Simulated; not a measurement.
# A T-TaSe2 monolayer in a cell of 2 units: does it distort?

Aim: test whether a periodic distortion survives relaxation in a T-TaSe2 monolayer in a cell of 2 units, and see what it does to the bands. Spin–orbit coupling is left out of the bands unless a step names it.

Calculated with an electronic-structure code; DFT, LDA, plane-wave PAW, default files, scalar-relativistic.

This is a report of a sequence of runs, with most program output left out.

## (1) Set-up

The cell holds 3 atoms: 2 Se and 1 Ta. Its edges and angles: a = 3.437 Å, b = 3.437 Å, c = 18.202 Å, α = 90.0°, β = 90.0°, γ = 120.0°. It derives from TaSe2. How the cell was made: sheets cut from a layered crystal; 1 sheet. Regions: L1, 1 atom (1 Se); L2, 1 atom (1 Ta); L3, 1 atom (1 Se). Vacuum lies along c.

## (2) The plain sheet

The plain sheet, as typed and not relaxed, is the reference.

Input file input.yaml:

```yaml
crystal:
  lattice:
    - [3.437, 0.0, 0.0]
    - [-1.7185, 2.976529313, 0.0]
    - [0.0, 0.0, 18.2016666666]
  atoms:
    - { symbol: Se, position: [0.333333333, 0.666666667, 0.587949821] }
    - { symbol: Ta, position: [0.666666667, 0.333333333, 0.5] }
    - { symbol: Se, position: [0.0, 0.0, 0.412050179] }
kpoints:
  mp_grid: { grid: [18, 18, 1] }
  band_path:
    path:
      - [0.3333333333333, 0.3333333333333, 0.0]
      - [0.0, 0.0, 0.0]
      - [0.5, 0.0, 0.0]
      - [0.3333333333333, 0.3333333333333, 0.0]
    npoints: 20
scf:
  occupations: { method: fermi_dirac, width: 0.02 }
  n_extra_bands: 8
hamiltonian:
  xc: lda
  pseudopotentials: { kind: paw }
output:
  forces: true
  write_potential: true
  volumetric_format: []
  dos:
    projected: true
    de: 0.05
    e_range: [-30, 12]
    method: { smearing: { sigma: 0.08, scheme: gaussian } }
  fatbands: true
```

Started as:

```sh
> dft run input.yaml --threads 4 --pin off --max-ram 12288MiB --backend cpu --events-out ev --progress --plain --runs-dir out
```

Elapsed: 6.3 s, on 4 threads of Arm Neoverse V1, shared host; peak memory 0.56 GiB.

Numbers from this step:

```yaml
free_energy: -20451.3848 eV
energy_at_zero_smearing: -20451.3840 eV
smearing_term_ts: 0.001610 eV
fermi_energy: 0.8872 eV
symmetry_operations: 12
zero_of_energy: Fermi level
share_of_occupied_states_in_no_projected_shell: 0.0099 of the occupied states in the window
dos_at_the_fermi_level: 1.566 states/eV/cell
work_function_upper_face: 4.903 eV
work_function_lower_face: 4.903 eV
```

Electronic bands along the path, in eV, zero at the Fermi level; # counts the bands kept:

| point | #2 | #3 | #4 | #5 | #6 | #7 | #8 |
| --- | --- | --- | --- | --- | --- | --- | --- |
| K | -5.09 | -3.37 | -3.37 | -3.36 | 1.31 | 1.58 | 1.58 |
| halfway | -4.28 | -3.02 | -2.91 | -1.75 | 0.26 | 0.89 | 2.19 |
| Γ | -3.34 | -2.45 | -0.03 | -0.03 | 0.12 | 0.12 | 0.20 |
| halfway | -3.90 | -3.15 | -1.88 | -1.56 | -0.55 | 1.54 | 1.71 |
| M | -4.12 | -3.47 | -2.60 | -1.50 | -1.11 | 2.25 | 2.79 |
| halfway | -3.97 | -3.63 | -3.29 | -2.69 | 0.16 | 2.10 | 2.33 |
| K | -5.09 | -3.37 | -3.37 | -3.36 | 1.31 | 1.58 | 1.58 |

The DOS has structure finer than the step of the table below, so its rows give means over 1 eV, whole bins alone (the curve runs from -16.6 to 5.03 eV). Peaks (eV: height): total -13.4: 5.36, -5.0: 5.16, -3.6: 5.02, -2.6: 4.67; Se 4p -4.9: 3.80, -4.0: 2.60, -3.6: 3.30, -2.6: 3.74; Ta 5d -3.3: 1.75, 1.6: 1.64, 2.0: 2.25, 2.5: 2.67; Se 4s -13.4: 4.34; Ta 6s -6.0: 0.221, -5.7: 0.246, 4.2: 0.267, 4.6: 0.369.

* holds the states left over by the projection beside any projected weight of its own. The DOS by E, zero at the Fermi level; means over each step; values in states/eV/cell:

| E (eV) | total | Se 4p | Ta 5d | Se 4s | Ta 6s | Ta 6p* |
| --- | --- | --- | --- | --- | --- | --- |
| -16 | 0 | 0 | 0 | 0 | 0 | 0 |
| -15 | 0.217 | 0.00503 | 2.0e-4 | 0.139 | 0.0724 | 5.2e-4 |
| -14 | 1.15 | 0.0331 | 0.0586 | 0.890 | 0.155 | 0.00868 |
| -13 | 2.64 | 0.0393 | 0.290 | 2.23 | 0.0486 | 0.0199 |
| -12 | 0 | 0 | 0 | 0 | 0 | 0 |
| -11 | 0 | 0 | 0 | 0 | 0 | 0 |
| -10 | 0 | 0 | 0 | 0 | 0 | 0 |
| -9 | 0 | 0 | 0 | 0 | 0 | 0 |
| -8 | 0 | 0 | 0 | 0 | 0 | 0 |
| -7 | 0.112 | 0.0652 | 0.0281 | 0.00121 | 0.0163 | 0.00112 |
| -6 | 1.26 | 0.742 | 0.296 | 0.0576 | 0.153 | 0.0148 |
| -5 | 2.43 | 1.68 | 0.542 | 0.0745 | 0.0909 | 0.0504 |
| -4 | 2.81 | 1.79 | 0.853 | 0.0834 | 0.0317 | 0.0462 |
| -3 | 2.94 | 1.97 | 0.824 | 0.0674 | 0.0234 | 0.0541 |
| -2 | 1.99 | 1.61 | 0.294 | 0.0347 | 0.00962 | 0.0408 |
| -1 | 0.838 | 0.412 | 0.392 | 0.0110 | 0.00615 | 0.0164 |
| 0 | 1.31 | 0.388 | 0.878 | 0.00986 | 0.00712 | 0.0319 |
| 1 | 1.62 | 0.593 | 0.963 | 0.00457 | 0.0161 | 0.0448 |
| 2 | 2.11 | 0.369 | 1.63 | 0.00518 | 0.0557 | 0.0488 |
| 3 | 1.56 | 0.357 | 0.979 | 0.0456 | 0.0476 | 0.131 |
| 4 | 2.06 | 0.712 | 0.852 | 0.0619 | 0.103 | 0.332 |

From the Fermi level. The planar mean, electrostatic potential by z:

| z (Å) | planar mean, electrostatic potential (eV) |
| --- | --- |
| 0.0 | 4.90 |
| 0.5 | 4.90 |
| 1.0 | 4.90 |
| 1.5 | 4.90 |
| 2.0 | 4.90 |
| 2.5 | 4.90 |
| 3.0 | 4.90 |
| 3.5 | 4.90 |
| 4.0 | 4.90 |
| 4.5 | 4.90 |
| 5.0 | 4.88 |
| 5.5 | 4.79 |
| 6.0 | 4.36 |
| 6.5 | 2.31 |
| 7.0 | -2.87 |
| 7.5 | -4.46 |
| 8.0 | -5.85 |
| 8.5 | -8.70 |
| 9.0 | -15.2 |
| 9.5 | -11.6 |
| 10.0 | -6.62 |
| 10.5 | -4.93 |
| 11.0 | -3.75 |
| 11.5 | 0.113 |
| 12.0 | 3.89 |
| 12.5 | 4.69 |
| 13.0 | 4.86 |
| 13.5 | 4.89 |
| 14.0 | 4.90 |
| 14.5 | 4.90 |
| 15.0 | 4.90 |
| 15.5 | 4.90 |
| 16.0 | 4.90 |
| 16.5 | 4.90 |
| 17.0 | 4.90 |
| 17.5 | 4.90 |
| 18.0 | 4.90 |

The spectra weight each projected shell by its atomic cross section (Dirac–Hartree–Slater) and angular factor, for unpolarised light with the analyser at 60° from the beam. Broadening, on top of any smearing of the DOS itself: a Gaussian of 0.35 eV and a Lorentzian of 0.1 eV plus 0.08 times the binding energy (full widths), Fermi edge at 300 K. Each atom is damped by exp[−depth/(λ cos θ)], θ = 0° from the normal, λ from the universal curve. The files freeze Ta 4f, so the spectra stop above those lines. Curves are cut 10 eV under the photon energy, above any shell that the free atom's threshold puts out of reach, or at the lower edge of the window: 11.2 eV at 21.2 eV, 16.6 eV at 100 eV, 16.6 eV at 150 eV, 16.6 eV at 1486.7 eV and 16.6 eV at 5414.7 eV. Dipole terms alone, which is rough above 3 keV; no background, satellites or final-state effects.

Share of each shell in the spectrum's area (%), by photon energy:

```csv
shell,21.2 eV,100 eV,150 eV,1486.7 eV,5414.7 eV
Se 4s,0.0,34.6,40.4,26.6,40.8
Se 4p,50.2,31.2,48.8,39.9,28.5
Ta 6s,0.0,0.7,0.9,0.9,2.1
Ta 5d,49.6,33.3,9.8,32.4,28.3
```

At the Fermi level the DOS is 1.57 states/eV a cell, and on the broadened curves Ta 5d holds 70 % of the total there.

## (3) Relaxation

System of this step: TaSe2. The cell holds 6 atoms: 4 Se and 2 Ta. Cell: a = 5.953 Å, b = 3.437 Å, c = 18.202 Å, α = 90.0°, β = 90.0°, γ = 90.0°. It derives from TaSe2. How the cell was made: rattled sheet; phase: T; cells: 2; start displacement (Å): 0.12. Regions: L1, 2 atoms (2 Se); L2, 2 atoms (2 Ta); L3, 2 atoms (2 Se). Vacuum lies along c.

Random displacements break the small cell's symmetry, so a distortion can grow if it lowers the energy.

Input file input.yaml:

```yaml
crystal:
  lattice:
    - [5.1555, 2.976529313, 0.0]
    - [-1.7185, 2.976529313, 0.0]
    - [0.0, 0.0, 18.2016666666]
  atoms:
    - { symbol: Se, position: [0.67122172, 0.01928491, 0.59314989] }
    - { symbol: Se, position: [0.18783544, 0.52060955, 0.57813037] }
    - { symbol: Ta, position: [0.34879311, 1.01974843, 0.50111512] }
    - { symbol: Ta, position: [0.83999791, 0.49753886, 0.49587015] }
    - { symbol: Se, position: [0.52054696, 0.50984652, 0.41896795] }
    - { symbol: Se, position: [-0.00638977, 0.01531658, 0.40981886] }
kpoints:
  mp_grid: { grid: [6, 12, 1] }
scf:
  occupations: { method: fermi_dirac, width: 0.02 }
  n_extra_bands: 8
hamiltonian:
  xc: lda
  pseudopotentials: { kind: paw }
output:
  forces: true
  write_potential: true
  volumetric_format: []
relax:
  f_tol: 0.015
  max_steps: 90
```

Elapsed: 70 s, on 4 threads; peak memory 0.98 GiB.

Relaxation path:

```csv
step,energy less that of the first step (eV),largest force component (eV/Å)
1,0.0000,2.9153
2,-0.7198,0.4668
3,-0.7437,0.0215
4,-0.7437,0.0216
5,-0.7439,0.0017
```

The atoms that moved most (Å):

| atom | dx | dy | dz | length |
| --- | --- | --- | --- | --- |
| Se2 | -0.042 | -0.051 | 0.201 | 0.211 |
| Se5 | -0.062 | -0.020 | -0.166 | 0.178 |
| Se6 | 0.087 | 0.044 | 0.001 | 0.097 |
| Ta4 | -0.009 | 0.059 | 0.066 | 0.089 |
| Se1 | 0.042 | 0.002 | -0.073 | 0.084 |
| Ta3 | -0.016 | -0.033 | -0.029 | 0.047 |

Final coordinates:

```xyz
6
Lattice="5.1555 2.9765 0.0000 -1.7185 2.9765 0.0000 0.0000 0.0000 18.2017" Properties=species:S:1:pos:R:3
Se    3.4691    2.0573   10.7236
Se    0.0321    2.0574   10.7237
Ta    0.0296    4.0402    9.0919
Ta    3.4668    4.0403    9.0919
Se    1.7458    3.0468    7.4603
Se    0.0273    0.0702    7.4600
```

This step gave:

```yaml
free_energy: -40902.7981 eV
energy_at_zero_smearing: -40902.7957 eV
smearing_term_ts: 0.004760 eV
fermi_energy: 0.9021 eV
symmetry_operations: 1
work_function_upper_face: 4.888 eV
work_function_lower_face: 4.888 eV
```

The relaxation ends 124 meV an atom lower, with a largest force component of 0.0017 eV/Å.

(Part 1 of 3 ends here.)

[Logs are printed without paths, hosts, clocks, repeated set-up lines and the standing remarks that a program may print on its own settings, such as how far it seeks lower states.]

[Hosts, paths, dates, database ids (printed as entryN), source tags and the programs' standing remarks are cut or masked in the printed files.]

[Maps of the electrostatic potential energy from the program leave out the sawtooth potential of an applied field or a dipole correction, so their vacuum need not be flat; work functions include it.]
